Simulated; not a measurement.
**Phonons of Cu2O (Cuprite, Pn-3m) against volume**

Wanted: Grüneisen parameters and pressure coefficients of the modes of Cu2O (Cuprite, Pn-3m).

Calculated with an electronic-structure code; DFT PBEsol, scalar-relativistic, plane waves, PAW; PAW set soft_1.

The database entry behind the starting cell differs from later determinations by our own check (0.1 to 0.3 % short, probably kX units), so it need not match the best structure at ambient conditions.

## 1. The starting structure

The structure is cubic, space group Pn-3m (No. 224). The conventional cell has a = 4.260 Å, b = 4.260 Å, c = 4.260 Å, α = 90.00°, β = 90.00°, γ = 90.00°. Nearest to O lie 4 Cu at 1.84 Å. Nearest to Cu lie 2 O at 1.84 Å. Farther neighbours and most contacts between anions are not listed.

## 2. Relaxation

Harmonic phonons are second derivatives at a point where the forces vanish, and they are wanted at zero stress, so atoms and cell are relaxed first.

The input, input.yaml:

```yaml
crystal:
  lattice:
    - [4.26, 0.0, 0.0]
    - [0.0, 4.26, 0.0]
    - [0.0, 0.0, 4.26]
  atoms:
    - { symbol: O, position: [0.0, 0.0, 0.0] }
    - { symbol: O, position: [0.5, 0.5, 0.5] }
    - { symbol: Cu, position: [0.25, 0.25, 0.25] }
    - { symbol: Cu, position: [0.25, 0.75, 0.75] }
    - { symbol: Cu, position: [0.75, 0.75, 0.25] }
    - { symbol: Cu, position: [0.75, 0.25, 0.75] }
kpoints:
  mp_grid: { grid: [8, 8, 8] }
hamiltonian:
  xc: pbesol
  pseudopotentials: { kind: paw, paw: { folder: soft_1 }, xc_functional: pbe }
scf:
  occupations: { method: gaussian, width: 0.02 }
output:
  forces: true
  stress: true
  eigenvalues: true
  write_density: true
  write_potential: true
  elf: true
  volumetric_format: npy
relax:
  adjacent_minimum: "off"
  f_tol: 0.005
  max_steps: 80
  cell: { stress_tol: 0.05 }
```

Command:

```bash
$ dft run input.yaml --threads 4 --pin off --max-ram 16384MiB --backend cpu --events-out ev --progress --plain --runs-dir out
```

Numbers of over 12 decimals in the logs are rounded to 6 here.

Log:

```text
Engine: dft, aarch64-unknown-linux-gnu
Pseudopotentials: kind: paw
Pseudopotential: O, paw, valence charge 6, recommended cutoff 420 eV (normal), soft_1/O.paw
Pseudopotential: Cu, paw, valence charge 19, recommended cutoff 420 eV (normal), soft_1/Cu.paw
Functional definition: PBEsol
  exchange = pbesol_x
  correlation = pbesol_c
Crystal: 6 atoms, lattice volume = 77.309 Å³
Basis set: ecut = 420 eV, 1503 PW (Γ), exchange–correlation on 60×60×60 points (8 copies of the dense FFT grid, shifted against one another)
Bands: 53, of which v1, the nominal top of the filled ones, is band 44 counted from 1 (43 counted from 0)
Symmetry: 48 space group operations
Space group: Pn-3m (ITA 224), of the structure as read, at distance tolerance 4.3e-5 Å
k-points: 35 of 512
Non-local potential: O, projectors of the file, l = 0: 2, l = 1: 2, l = 2: 1
Non-local potential: Cu, projectors of the file, l = 0: 3, l = 1: 2, l = 2: 3, l = 3: 1
PAW form: soft (Blöchl's): semilocal exchange-correlation on the pseudo side does not see the compensation charge
PAW frozen core: O, regenerated for the run's functional, and the local potential with it (the file was generated under x = pbe(κ = 0.804, μ = 0.219515), c = pbe(β = 0.066725))
PAW frozen core: Cu, regenerated for the run's functional, and the local potential with it (the file was generated under x = pbe(κ = 0.804, μ = 0.219515), c = pbe(β = 0.066725))
PAW one-centre angular grid: O, 110 points (default); XC on 64 Gauss nodes
PAW one-centre angular grid: Cu, 590 points (default); XC on 64 Gauss nodes
Initial density: superposition of atomic densities (chi_scale 0.1, normalization cell, long waves kept (reshape's long-wave potential 0.00 eV rms))
Initial wavefunctions: pseudopotential atomic-orbital guess
Functional: x = pbesol(κ = 0.804, μ = 0.123457), c = pbesol(β = 0.046)
SCF iter   1: F=—  HF=-27474.264122 eV  |F-HF|=—  |Δ(HF+E_count)|=         —  Δρ=8.63e-2  dr2=3.10e0  ethr=3.10e-3  ⟨swp⟩=5.1  Hψ=5754  notcnv=0
preconditioner: auto → Resta (q_TF=auto, 2.788 Å⁻¹)  ε∞=11.5  [insulator: Δε(μ)=0.549 eV  Ē_g=9.748 eV  σ=0.020 eV  W_gap=1.00  n_scr=26 (ndim 8)  ℏωp=31.6 eV  f_vac=0.004  D(μ)=0.00/eV (n_scr^D=0)  ε∞_Penn≈11.5]
SCF iter   2: F=—  HF=-27473.985294 eV  |F-HF|=—  |Δ(HF+E_count)|=   2.79e-1  Δρ=3.23e-2  dr2=4.66e-1  ethr=3.10e-3  ⟨swp⟩=2.9  Hψ=3301  notcnv=0  defer=103
SCF iter   3: F=—  HF=-27474.002789 eV  |F-HF|=—  |Δ(HF+E_count)|=   1.75e-2  Δρ=2.31e-2  dr2=2.51e-1  ethr=5.30e-4  ⟨swp⟩=2.1  Hψ=2852  notcnv=0  defer=103
SCF iter   4: F=—  HF=-27473.951045 eV  |F-HF|=—  |Δ(HF+E_count)|=   5.17e-2  Δρ=3.03e-3  dr2=5.30e-3  ethr=2.86e-4  ⟨swp⟩=2.0  Hψ=2923  notcnv=0  defer=104
SCF iter   5: F=—  HF=-27473.952545 eV  |F-HF|=—  |Δ(HF+E_count)|=   1.50e-3  Δρ=1.15e-3  dr2=1.49e-3  ethr=6.02e-6  ⟨swp⟩=2.0  Hψ=3222  notcnv=0  defer=104
SCF iter   6: F=—  HF=-27473.952723 eV  |F-HF|=—  |Δ(HF+E_count)|=   1.78e-4  Δρ=3.58e-4  dr2=1.41e-4  ethr=1.70e-6  ⟨swp⟩=2.2  Hψ=2585  notcnv=0  defer=104
SCF iter   7: F=—  HF=-27473.952686 eV  |F-HF|=—  |Δ(HF+E_count)|=   3.67e-5  Δρ=1.15e-4  dr2=1.47e-5  ethr=1.60e-7  ⟨swp⟩=2.3  Hψ=2603  notcnv=0  defer=104
SCF iter   8: F=—  HF=-27473.952589 eV  |F-HF|=—  |Δ(HF+E_count)|=   9.73e-5  Δρ=2.45e-5  dr2=3.48e-7  ethr=1.68e-8  ⟨swp⟩=2.0  Hψ=3151  notcnv=0  defer=104
SCF iter   9: F=-27473.952589 eV  HF=-27473.952589 eV  |F-HF|=4.23e-9  |Δ(HF+E_count)|=   5.07e-8  Δρ=4.13e-6  dr2=1.30e-8  ethr=1.14e-10  ⟨swp⟩=12.5  Hψ=11142  notcnv=0
SCF 1 converged in 9 iterations: F = -27473.952589 eV  dr2 = 1.30e-8
  greatest PAW one-centre occupation: 1.000 electrons in one spin orbital (limit 2), on the Cu atom at site 5 (counted from 0), in its partial waves of l = 0
relax step   1: F+E_penalty+E_count = -27473.95258905 eV  Δ(F+E_penalty+E_count) = +0.000e0 eV  max|allowed force component| = 2.313e-18 eV/Å  Δτ_max = 0.0000 Å  P = -3.279 GPa  Ω = 77.309 Å³  (9 SCF iters, dr2 threshold 1.00e-7 eV, accepted)
Crystal: 6 atoms, lattice volume = 76.347 Å³
Initial density: handed on by an earlier stage of this run
Initial wavefunctions: those handed on with the density
iter 1 solved again at ethr=5.04e-6 eV; its pass at ethr=3.10e-3 eV (dr2=4.44e-3 eV) is discarded
SCF iter   1: F=—  HF=-27473.970610 eV  |F-HF|=—  |Δ(HF+E_count)|=         —  Δρ=3.32e-3  dr2=5.11e-3  ethr=5.04e-6  ⟨swp⟩=2.4  Hψ=7538  notcnv=0
preconditioner: auto → Resta (q_TF=auto, 2.794 Å⁻¹)  ε∞=11.0  [insulator: Δε(μ)=0.524 eV  Ē_g=10.049 eV  σ=0.020 eV  W_gap=1.00  n_scr=26 (ndim 8)  ℏωp=31.8 eV  f_vac=0.017  D(μ)=0.00/eV (n_scr^D=0)  ε∞_Penn≈11.0]
SCF iter   2: F=—  HF=-27473.970235 eV  |F-HF|=—  |Δ(HF+E_count)|=   3.75e-4  Δρ=2.02e-3  dr2=1.47e-3  ethr=5.04e-6  ⟨swp⟩=2.6  Hψ=3444  notcnv=0
SCF iter   3: F=—  HF=-27473.969702 eV  |F-HF|=—  |Δ(HF+E_count)|=   5.33e-4  Δρ=4.80e-4  dr2=1.51e-4  ethr=1.67e-6  ⟨swp⟩=2.6  Hψ=3377  notcnv=0
SCF iter   4: F=—  HF=-27473.969610 eV  |F-HF|=—  |Δ(HF+E_count)|=   9.21e-5  Δρ=1.75e-4  dr2=1.55e-5  ethr=1.72e-7  ⟨swp⟩=2.6  Hψ=2686  notcnv=0
SCF iter   5: F=—  HF=-27473.969628 eV  |F-HF|=—  |Δ(HF+E_count)|=   1.79e-5  Δρ=1.23e-4  dr2=1.04e-5  ethr=1.76e-8  ⟨swp⟩=2.0  Hψ=2835  notcnv=0
SCF iter   6: F=-27473.969627 eV  HF=-27473.969627 eV  |F-HF|=5.65e-8  |Δ(HF+E_count)|=   6.84e-7  Δρ=2.39e-5  dr2=3.37e-7  ethr=6.82e-10  ⟨swp⟩=6.0  Hψ=11309  notcnv=0
SCF 2 converged in 6 iterations: F = -27473.969627 eV  dr2 = 3.37e-7
relax step   2: F+E_penalty+E_count = -27473.96962715 eV  Δ(F+E_penalty+E_count) = -1.704e-2 eV  max|allowed force component| = 4.433e-17 eV/Å  Δτ_max = 0.0000 Å  P = -1.773 GPa  Ω = 76.347 Å³  energy of the carried Pulay correction = +1.828e-3 eV  (6 SCF iters, dr2 threshold 6.00e-7 eV, accepted)
Crystal: 6 atoms, lattice volume = 75.246 Å³
Basis set: ecut = 420 eV, 1419 PW (Γ), exchange–correlation on 60×60×60 points (8 copies of the dense FFT grid, shifted against one another)
iter 1 solved again at ethr=7.96e-6 eV; its pass at ethr=3.10e-3 eV (dr2=7.00e-3 eV) is discarded
SCF iter   1: F=—  HF=-27473.978923 eV  |F-HF|=—  |Δ(HF+E_count)|=         —  Δρ=3.91e-3  dr2=7.01e-3  ethr=7.96e-6  ⟨swp⟩=1.9  Hψ=7412  notcnv=0
preconditioner: auto → Resta (q_TF=auto, 2.800 Å⁻¹)  ε∞=11.0  [insulator: Δε(μ)=0.558 eV  Ē_g=10.150 eV  σ=0.020 eV  W_gap=1.00  n_scr=26 (ndim 8)  ℏωp=32.0 eV  f_vac=0.015  D(μ)=0.00/eV (n_scr^D=0)  ε∞_Penn≈11.0]
SCF iter   2: F=—  HF=-27473.978398 eV  |F-HF|=—  |Δ(HF+E_count)|=   5.24e-4  Δρ=2.32e-3  dr2=1.90e-3  ethr=7.96e-6  ⟨swp⟩=2.3  Hψ=3161  notcnv=0
SCF iter   3: F=—  HF=-27473.977678 eV  |F-HF|=—  |Δ(HF+E_count)|=   7.20e-4  Δρ=5.93e-4  dr2=2.25e-4  ethr=2.16e-6  ⟨swp⟩=2.2  Hψ=3313  notcnv=0
SCF iter   4: F=—  HF=-27473.977591 eV  |F-HF|=—  |Δ(HF+E_count)|=   8.65e-5  Δρ=2.06e-4  dr2=2.23e-5  ethr=2.55e-7  ⟨swp⟩=2.7  Hψ=2679  notcnv=0
SCF iter   5: F=—  HF=-27473.977616 eV  |F-HF|=—  |Δ(HF+E_count)|=   2.46e-5  Δρ=1.43e-4  dr2=1.38e-5  ethr=2.54e-8  ⟨swp⟩=2.0  Hψ=2835  notcnv=0
SCF iter   6: F=-27473.977616 eV  HF=-27473.977615 eV  |F-HF|=8.94e-8  |Δ(HF+E_count)|=   6.94e-7  Δρ=3.04e-5  dr2=4.93e-7  ethr=6.82e-10  ⟨swp⟩=6.1  Hψ=11391  notcnv=0
SCF 3 converged in 6 iterations: F = -27473.977616 eV  dr2 = 4.93e-7
relax step   3: F+E_penalty+E_count = -27473.97761553 eV  Δ(F+E_penalty+E_count) = -7.988e-3 eV  max|allowed force component| = 3.238e-17 eV/Å  Δτ_max = 0.0000 Å  P = +0.089 GPa  Ω = 75.246 Å³  energy of the carried Pulay correction = +3.949e-3 eV  (6 SCF iters, dr2 threshold 6.00e-7 eV, accepted)
[...]
relax step   4: F+E_penalty+E_count = -27473.97753236 eV  Δ(F+E_penalty+E_count) = +8.317e-5 eV  max|allowed force component| = 3.238e-17 eV/Å  Δτ_max = 0.0000 Å  P = +0.001 GPa  Ω = 75.297 Å³  energy of the carried Pulay correction = +3.851e-3 eV  (6 SCF iters, dr2 threshold 1.98e-8 eV, accepted)
[...]
relax step   5: F+E_penalty+E_count = -27473.97410723 eV  Δ(F+E_penalty+E_count) = +3.425e-3 eV  max|allowed force component| = 3.238e-17 eV/Å  Δτ_max = 0.0000 Å  P = -0.059 GPa  Ω = 75.297 Å³  stress off target by 5.91e-2 GPa  SCF on the basis re-selected at this cell (its energy is not comparable with the rows above)  (7 SCF iters)
[...]
relax step   6: F+E_penalty+E_count = -27473.97417737 eV  Δ(F+E_penalty+E_count) = -7.014e-5 eV  max|allowed force component| = 2.082e-17 eV/Å  Δτ_max = 0.0000 Å  P = -0.000 GPa  Ω = 75.263 Å³  energy of the carried Pulay correction = +6.389e-5 eV  (6 SCF iters, dr2 threshold 8.74e-9 eV, accepted)
iter 1 solved again at ethr=5.74e-8 eV; its pass at ethr=3.10e-3 eV (dr2=5.05e-5 eV) is discarded
SCF iter   1: F=—  HF=-27473.974092 eV  |F-HF|=—  |Δ(HF+E_count)|=         —  Δρ=5.57e-6  dr2=4.32e-9  ethr=5.74e-8  ⟨swp⟩=3.0  Hψ=10801  notcnv=0
eigensolver tolerance schedule: the retry pair's looser diagonalisation over-reported the residual by 11687.98 of it (diagonalisation noise at 0.28 of the residual, at the tolerance the schedule requests for it); recorded, not acted on — ethr = c·dr2/N_el stays at c = 1.0e-1
SCF iter   2: F=—  HF=-27473.974031 eV  |F-HF|=—  |Δ(HF+E_count)|=   6.04e-5  Δρ=8.35e-6  dr2=2.75e-8  ethr=4.91e-12  ⟨swp⟩=2.5  Hψ=3426  notcnv=0
SCF iter   3: F=—  HF=-27473.974031 eV  |F-HF|=—  |Δ(HF+E_count)|=  5.71e-10  Δρ=3.20e-6  dr2=3.10e-9  ethr=4.91e-12  ⟨swp⟩=2.0  Hψ=3395  notcnv=0
SCF iter   4: F=—  HF=-27473.974031 eV  |F-HF|=—  |Δ(HF+E_count)|=   3.41e-9  Δρ=6.76e-7  dr2=1.17e-10  ethr=3.52e-12  ⟨swp⟩=2.0  Hψ=3395  notcnv=0
SCF iter   5: F=—  HF=-27473.974031 eV  |F-HF|=—  |Δ(HF+E_count)|=  3.13e-10  Δρ=3.39e-7  dr2=2.18e-11  ethr=1.00e-12  ⟨swp⟩=5.0  Hψ=7448  notcnv=0
SCF iter   6: F=-27473.974031 eV  HF=-27473.974031 eV  |F-HF|=3.64e-12  |Δ(HF+E_count)|=  5.46e-11  Δρ=8.33e-8  dr2=2.44e-12  ethr=1.00e-12  ⟨swp⟩=4.6  Hψ=6680  notcnv=0
SCF 7 converged in 6 iterations: F = -27473.974031 eV  dr2 = 2.44e-12
relax step   7: F+E_penalty+E_count = -27473.97403150 eV  Δ(F+E_penalty+E_count) = +1.459e-4 eV  max|allowed force component| = 2.082e-17 eV/Å  Δτ_max = 0.0000 Å  P = -0.000 GPa  Ω = 75.263 Å³  stress off target by 2.31e-4 GPa  SCF on the basis re-selected at this cell (its energy is not comparable with the rows above)  (6 SCF iters)
basis re-selected at this cell: Δ(F+E_penalty+E_count) = +1.459e-4 eV, ΔP = -0.000 GPa vs the last step (what re-selecting the basis moved, of the pressure what is left beyond the Pulay correction that the steps carried, after the strain that the cell walked since its last selection, with what the two solves' SCF thresholds leave and, on support functions, any second-order correction that the steps lacked; it is no m [...]
SCF converged after 6 iterations
Free energy (F): -27473.974031 eV
Harris-Foulkes:  -27473.974031 eV  (|F-HF|=3.64e-12)
Internal energy: -27473.974031 eV  (E = F + TS)
E sigma→0 (E₀):  -27473.974031 eV
Fermi energy:    11.305789 eV
--- Per-component energies (eV) ---
  E_band       = -1831.516553
  E_kinetic    = 1377.205914
  E_local      = -21363.310139  (includes V_loc(G=0)·N_el)
  E_nonlocal   = 3693.018499
  E_hartree    = 9027.090283
  E_xc         = -409.172598
  E_vxc        = -528.413146  (∫ρ·V_xc dr)
  E_paw        = -7439.432157  (= ΣΔE_a)
  E_vpaw       = -3064.203690  (= ΣTr[D̂ρ^β])
  E_aug_tail   = 0.005350  (compensation charges beyond the density's cutoff)
  E_ewald      = -12360.274571
  E_core_change = 0.895386  (= ΣΔE_core)
  E_smearing   = -0.000000  (= −TS)
  E_closure    = -0.000000  (closes the sum)
  Σ components = -27473.974031   (vs F -27473.974031, Δ=0.00e0)
--- Forces (eV/Å), atoms counted from 1 ---
  atom   1  O     -0.00000000    -0.00000000     0.00000000
  atom   2  O      0.00000000     0.00000000    -0.00000000
  atom   3  Cu     0.00000000     0.00000000     0.00000000
  atom   4  Cu     0.00000000    -0.00000000     0.00000000
  atom   5  Cu     0.00000000    -0.00000000     0.00000000
  atom   6  Cu    -0.00000000    -0.00000000     0.00000000
  max |Σ_I F_I| component: 6.94e-18 eV/Å
--- Stress (GPa, compression-positive) ---
       -0.000231      -0.000000       0.000000
       -0.000000      -0.000231       0.000000
        0.000000       0.000000      -0.000231
  P = ⅓ Tr σ = -0.0002 GPa (-0.002 kbar)
--- Band table (eV; the first three rows and the last of 35) ---
  k-point 0: bands = [... 40 lower, 9.4155, 11.0266, 11.0266, 11.0266, 11.5842, 12.0807, 12.0807, 19.0510, ... 5 higher]
  k-point 1: bands = [... 40 lower, 9.3991, 10.3738, 10.9857, 10.9857, 11.7214, 12.3487, 12.7833, 18.7030, ... 5 higher]
  k-point 2: bands = [... 40 lower, 9.4157, 9.5682, 10.8686, 10.8686, 12.1136, 13.0400, 13.5813, 17.9861, ... 5 higher]
  k-point 34: bands = [... 40 lower, 9.9908, 10.4376, 10.4376, 10.4376, 13.3536, 13.3536, 13.3536, 15.9577, ... 5 higher]
--- Relaxed structure (5 steps of the walk, 5 accepted, 2 SCFs on fresh bases) ---
  F+E_penalty+E_count = -27473.97403150 eV   max|allowed force component| = 2.082e-17 eV/Å   (the final SCF, on the basis selected at the relaxed cell)
  cell:  # Å, volume = 75.2628 Å³
    - [4.222083, 0, 0]
    - [0, 4.222083, 0]
    - [0, 0, 4.222083]
  atoms:
    - { symbol: O, position: [0, 0, 0] }
    - { symbol: O, position: [0.5, 0.5, 0.5] }
    - { symbol: Cu, position: [0.25, 0.25, 0.25] }
    - { symbol: Cu, position: [0.25, 0.75, 0.75] }
    - { symbol: Cu, position: [0.75, 0.75, 0.25] }
    - { symbol: Cu, position: [0.75, 0.25, 0.75] }
```

Elapsed: 20 s, on 4 threads of Arm Neoverse V1, shared host; peak memory 0.54 GiB; 76 s of CPU time.

Relaxation path:

```tsv
step	energy less that of the first step (eV)	largest force component (eV/Å)	pressure (GPa)	volume (Å³)
1	0.0000	0.0000	-3.28	77.31
2	-0.0170	0.0000	-1.77	76.35
3	-0.0250	0.0000	0.09	75.25
4	-0.0249	0.0000	0.00	75.30
5*	-0.0215	0.0000	-0.06	75.30
6	-0.0216	0.0000	0.00	75.26
7*	-0.0214	0.0000	0.00	75.26
```

Relaxation steps marked * repeat the geometry before them on a plane-wave basis chosen anew for their cell, so energy and pressure can jump there.

The run keeps the 48 symmetry operations that it works with, so distortions that break them were not tested.

```tsv
conventional cell, symmetrised	before	after	change
a (Å)	4.260	4.222	-0.9 %
b (Å)	4.260	4.222	-0.9 %
c (Å)	4.260	4.222	-0.9 %
volume (Å³/atom)	12.88	12.54	-2.6 %
```

The relaxed structure:

```xyz
6
Lattice="4.2221 0.0000 0.0000 0.0000 4.2221 0.0000 0.0000 0.0000 4.2221" Properties=species:S:1:pos:R:3 pbc="T T T"
O     0.0000    0.0000    0.0000
O     2.1110    2.1110    2.1110
Cu    1.0555    1.0555    1.0555
Cu    1.0555    3.1666    3.1666
Cu    3.1666    3.1666    1.0555
Cu    3.1666    1.0555    3.1666
```

Numbers from this step:

| Quantity | Value |
| --- | --- |
| pressure | -2.31e-4 GPa |
| gap on the k-mesh | 0.5575 eV |
| volume per atom | 12.54 Å³ |

ELF in the ac plane at fractional y = 0.250, with atoms of Cu within 0.2 Å of it. It is the smooth field of the valence electrons, not physical close to the nuclei.

Ten even steps from '0' (0.04) to '9' (0.64), each cell a mean:
```
43111112222112
22100012222211
11000012238621
11000011149822
11000111124322
11111232111222
11111244211222
22221124311111
22222112210001
22386211100001
11498221100001
11243221100011
31112221111123
43112221111124
```
Columns run along a (4.2 Å), rows up along c (4.2 Å). Atoms in or near the plane, at fractional coordinates: Cu at (0.25, 0.25), Cu at (0.75, 0.75).

Valence density in the ac plane at fractional y = 0.250, with atoms of Cu within 0.2 Å of it. It is the smooth field of the valence electrons, not physical close to the nuclei.

Ten steps, logarithmic in the rise over the least value, from '0' (0 e/Å³) to '9' (48 e/Å³), each cell a mean:
```
00000000012211
00000000146531
00000001379852
00000001379962
00000000257741
00000000123310
00000000001100
00122110000000
01465310000000
13798520000000
13799620000000
02577410000000
01233100000000
00011000000000
```
Columns run along a (4.2 Å), rows up along c (4.2 Å). Atoms in or near the plane, at fractional coordinates: Cu at (0.25, 0.25), Cu at (0.75, 0.75).

Electrostatic potential energy in the ac plane at fractional y = 0.250, with atoms of Cu within 0.2 Å of it. With pseudopotentials it is smooth inside the atoms' cores, unlike the true potential.

Values in eV, 14 rows by 14 columns, each cell a mean:
```
 12  13  13  13  13  13  13  12   8  -1  -9  -7   2   9
 11  13  14  14  14  14  13  10  -2 -25 -37 -35 -17   2
 10  13  14  15  15  14  13   6 -16 -46 -58 -57 -35  -7
 10  13  14  15  15  14  13   5 -18 -49 -59 -58 -37  -9
 11  13  14  14  14  14  13   8  -9 -36 -49 -46 -25  -1
 12  13  13  13  13  13  13  11   5  -9 -18 -16  -2   8
 13  12  11  10  10  11  12  12  11   8   5   6  10  12
 12   8  -1  -9  -7   2   9  12  13  13  13  13  13  13
 10  -2 -25 -37 -35 -17   2  11  13  14  14  14  14  13
  6 -16 -46 -58 -57 -35  -7  10  13  14  15  15  14  13
  5 -18 -49 -59 -58 -37  -9  10  13  14  15  15  14  13
  8  -9 -36 -49 -46 -25  -1  11  13  14  14  14  14  13
 11   5  -9 -18 -16  -2   8  12  13  13  13  13  13  13
 12  11   8   5   6  10  12  13  12  11  10  10  11  12
```
Columns run along a (4.2 Å; values clipped at the 3rd and 97th percentile), rows up along c (4.2 Å). Atoms in or near the plane, at fractional coordinates: Cu at (0.25, 0.25), Cu at (0.75, 0.75).

In this step the volume went from 12.88 to 12.54 Å³/atom.

## 3. Tight relaxation

Phonons need small forces and stress, so the relaxation is finished with tight tolerances on 8×8×8 k points.

The input, input.yaml:

```yaml
crystal:
  lattice:
    - [4.2220829058, 0.0, 0.0]
    - [0.0, 4.2220829058, 0.0]
    - [0.0, 0.0, 4.2220829058]
  atoms:
    - { symbol: O, position: [0.0, 0.0, 0.0] }
    - { symbol: O, position: [0.5, 0.5, 0.5] }
    - { symbol: Cu, position: [0.25, 0.25, 0.25] }
    - { symbol: Cu, position: [0.25, 0.75, 0.75] }
    - { symbol: Cu, position: [0.75, 0.75, 0.25] }
    - { symbol: Cu, position: [0.75, 0.25, 0.75] }
kpoints:
  mp_grid: { grid: [8, 8, 8] }
hamiltonian:
  xc: pbesol
  pseudopotentials: { kind: paw, paw: { folder: soft_1 }, xc_functional: pbe }
scf:
  occupations: { method: fixed }
output:
  forces: true
  stress: true
  eigenvalues: true
relax:
  adjacent_minimum: "off"
  f_tol: 0.001
  max_steps: 60
  cell: { stress_tol: 0.01 }
```

Log:

```text
[...]
Crystal: 6 atoms, lattice volume = 75.263 Å³
Basis set: ecut = 420 eV, 1419 PW (Γ), exchange–correlation on 60×60×60 points (8 copies of the dense FFT grid, shifted against one another)
Bands: 53, of which v1, the nominal top of the filled ones, is band 44 counted from 1 (43 counted from 0)
Symmetry: 48 space group operations
[...]
k-points: 35 of 512
[...]
cell:  # Å, volume = 75.2628 Å³
    - [4.2220829058, 0.0, 0.0]
    - [0.0, 4.2220829058, 0.0]
    - [0.0, 0.0, 4.2220829058]
  atoms:
    - { symbol: O, position: [0.0, 0.0, 0.0] }
    - { symbol: O, position: [0.500000, 0.500000, 0.500000] }
    - { symbol: Cu, position: [0.250000, 0.250000, 0.250000] }
    - { symbol: Cu, position: [0.250000, 0.750000, 0.750000] }
    - { symbol: Cu, position: [0.750000, 0.750000, 0.250000] }
    - { symbol: Cu, position: [0.750000, 0.250000, 0.750000] }
[key lines of the parts left out:]
SCF converged after 8 iterations
Free energy (F): -27473.974031 eV
Fermi energy:    11.026637 eV
P = ⅓ Tr σ = -0.0002 GPa (-0.002 kbar)
```

Wall time 6.2 s (4 threads); peak memory 0.52 GiB; 23 s of CPU time.

Little changed from the start: no atom moved by 0.005 Å and no cell edge by 0.1 %.

Numbers from this step:

* pressure: -2.30e-4 GPa

The forces vanish by symmetry and the pressure is 0.000 GPa, within the tolerances set. The cell now holds 12.54 Å³/atom.

(Continued in part 2 of 3.)

[Logs are printed without paths, hosts, clocks, repeated set-up lines and the standing remarks that a program may print on its own settings, such as how far it seeks lower states.]

[Hosts, paths, dates, database ids (printed as entryN), source tags and the programs' standing remarks are cut or masked in the printed files.]
